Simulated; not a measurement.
## TaC (Fm-3m): free strain along [111] against strain, fitted and tested on a withheld row

The database entry behind the starting cell differs from later determinations by our own check (0.1 to 0.3 % short, probably kX units), so it need not match the best structure at ambient conditions.

System: TaC (Fm-3m), 1 C and 1 Ta in the cell. From the study “TaC (Fm-3m): modes against biaxial strain in the (111) plane”.

Method: DFT LDA, scalar-relativistic, plane waves, PAW; PAW set soft_1. Settings shared by all rows: cutoff 420 eV, 16×16×16 k-mesh. Spin-orbit coupling is left out, which can matter for the heavy elements here. The runs are without spin polarisation, although the cell has an odd electron count. The PAW files were made for PBE; the program adapts parts of them to the functional of the run, but their partial waves stay those of PBE, an approximation that was not tested in this session. Only the zone centre was solved, so an instability at another wavevector cannot show here.

Stress is positive in compression; energies are extrapolated to zero smearing, and E0 is that at rest; the edges not held and the atoms are relaxed in each cell; all runs use 16×16×16 k points and Methfessel-Paxton smearing of 0.2 eV.

Results; the value marked ? is withheld:

```csv
strain (%),free strain along [111] (%)
-4,3.130
-3,2.259
-2,1.456
-1,0.712
0,0.000
1,-0.706
2,?
3,-2.121
4,-2.845
```

**Question.** Fit the rows given and predict the free strain along [111] at strain = 2 %.

**Law.** A free edge answers a strain in proportion at first, so a cubic holds the ratio and its change. In symbols, y = c0 + c1 x + c2 x² + c3 x³, both in %, with free strain along [111] in %.

**Fit.** Least squares on 8 rows gives c0 = -0.0072171, c1 = -0.70588, c2 = 0.0091137 and c3 = -0.0025752.

```csv
strain (%),computed,fit,computed − fit
-4,3.130,3.1269,0.0031
-3,2.259,2.2620,-0.0030
-2,1.456,1.4616,-0.0056
-1,0.712,0.7104,0.0016
0,0.000,-0.0072,0.0072
1,-0.706,-0.7066,0.0006
3,-2.121,-2.1124,-0.0086
4,-2.845,-2.8497,0.0047
```

At zero strain the ratio is −c1 = 0.706, the biaxial relaxation ratio of this plane.

**Prediction.** At strain = 2 % the law predicts -1.4031 %. The computed value is -1.409 %, 0.0059 below the prediction (0.4 % of it). The row lies between fitted rows, so this is an interpolation. The miss is about equal to the rms residual of the fit, 0.0050.

Wall times in the study that this comes from, which may hold more runs than are used here (LDA, TaC, 2 atoms, k-mesh 16×16×16, cutoff 420 eV), all on 4 threads of Intel Xeon at 2.70GHz, shared host:

| run | runs | wall time |
| --- | --- | --- |
| cell relaxation | 10 | 3.5 to 17 s each |
| DFPT phonons | 9 | 10 to 30 s each |

[Logs are printed without paths, hosts, clocks, repeated set-up lines and the standing remarks that a program may print on its own settings, such as how far it seeks lower states.]

[Hosts, paths, dates, database ids (printed as entryN), source tags and the programs' standing remarks are cut or masked in the printed files.]
